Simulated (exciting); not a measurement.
Consider HfPbO3, space group Pm-3m.

```cif
data_structure
_symmetry_space_group_name_H-M 'P 1'
_symmetry_Int_Tables_number 1
_cell_length_a 4.1555
_cell_length_b 4.1555
_cell_length_c 4.1555
_cell_angle_alpha 90.000
_cell_angle_beta 90.000
_cell_angle_gamma 90.000
_cell_volume 71.76
loop_
_atom_site_label
_atom_site_type_symbol
_atom_site_fract_x
_atom_site_fract_y
_atom_site_fract_z
_atom_site_occupancy
Pb1 Pb 0.00000 0.00000 0.00000 1
Hf2 Hf 0.50000 0.50000 0.50000 1
O3 O 0.50000 0.50000 0.00000 1
O4 O 0.50000 0.00000 0.50000 1
O5 O 0.00000 0.50000 0.50000 1
```

Absorber: atom 3, with 2 Hf at 2.08 Å (linear, site symmetry 4/mmm). Method: exciting, all-electron LAPW+lo, LDA, exchange and screened direct term (singlet BSE), 4×4×4 shifted k points, 31 conduction bands, |G+q| up to 3 bohr⁻¹, full RPA screening with nempty = 57, Lorentzian half width 0.45 eV.

Question: What does the O K spectrum look like, and is there a bound core exciton?

Bound core exciton? Undecided on this mesh: the first bright state (over 5 % of the brightest) lies at 0.35 eV from the Kohn–Sham onset and at -0.08 eV from the lowest bare transition of its own mesh; weaker or dark states reach down to -0.01 eV. Maxima (height): 1.0 eV (1.00), 6.8 eV (0.40), 8.6 eV (0.77) and 15.4 eV (0.34).

Energy from the Kohn–Sham onset, core level to the lowest empty state found on the meshes used; Im ε in relative units:

```tsv
E (eV)	Im ε
-3.5	0.02
-3.0	0.03
-2.5	0.03
-2.0	0.05
-1.5	0.06
-1.0	0.10
-0.5	0.18
0.0	0.41
0.5	0.87
1.0	1.00
1.5	0.84
2.0	0.54
2.5	0.40
3.0	0.35
3.5	0.28
4.0	0.19
4.5	0.15
5.0	0.13
5.5	0.17
6.0	0.32
6.5	0.38
7.0	0.37
7.5	0.39
8.0	0.57
8.5	0.76
9.0	0.56
9.5	0.40
10.0	0.36
10.5	0.35
11.0	0.30
11.5	0.25
12.0	0.20
12.5	0.17
13.0	0.16
13.5	0.18
14.0	0.19
14.5	0.23
15.0	0.30
15.5	0.33
16.0	0.29
16.5	0.23
17.0	0.18
17.5	0.15
18.0	0.15
18.5	0.13
19.0	0.11
19.5	0.10
20.0	0.07
20.5	0.06
21.0	0.07
```

Binding energies aren't converged on 64 k points, and fine structure above the first lines is partly noise of the mesh. Exchange and the short-range direct term aren't converged in the kernel cutoff. The zero comes from the unshifted 4×4×4 ground-state mesh; it is exact only where the band minimum lies on that mesh. The structure is a Materials Project entry, computed there, and may be a hypothetical form.

Wall times in the study that this comes from, which may hold more runs than are used here (exciting, LDA, LAPW, HfPbO3, 5 atoms), on shared hosts:

| run | k-mesh | empty bands | hardware | runs | wall time |
| --- | --- | --- | --- | --- | --- |
| SCF | 4×4×4 | – | 2 MPI ranks of Intel Xeon at 2.50GHz (Skylake/Cascade Lake) | 2 | 4.2 to 4.5 min each |
| core-level BSE | 4×4×4 | 31 | 2 MPI ranks of Intel Xeon at 2.50GHz (Skylake/Cascade Lake) | 1 | 83 min |
| independent-particle core spectrum, from stored matrix elements | 4×4×4 | 31 | 2 threads of Intel Xeon at 2.50GHz (Skylake/Cascade Lake) | 1 | 7.5 s |
| core-level BSE without the direct term, from stored matrix elements | 4×4×4 | 31 | 2 threads of Intel Xeon at 2.50GHz (Skylake/Cascade Lake) | 1 | 2 min |
| core-level BSE without exchange, from stored matrix elements | 4×4×4 | 31 | 2 threads of Intel Xeon at 2.50GHz (Skylake/Cascade Lake) | 1 | 2 min |
| SCF (altered settings) | 4×4×4 | – | 2 MPI ranks of Intel Xeon at 2.50GHz (Skylake/Cascade Lake) | 1 | 2.2 min |
| core-level BSE (altered settings) | 2×2×2 | 31 | 2 MPI ranks of Intel Xeon at 2.50GHz (Skylake/Cascade Lake) | 1 | 6.4 min |

Each time is that of one step. Some steps read the files of earlier runs, which need not all be listed here.

[Banner, clock and machine lines of the logs are left out without a mark of their own.]

[Logs are printed without paths, hosts, clocks, repeated set-up lines and the standing remarks that a program may print on its own settings, such as how far it seeks lower states.]

[Hosts, paths, dates, database ids (printed as entryN), source tags and the programs' standing remarks are cut or masked in the printed files.]
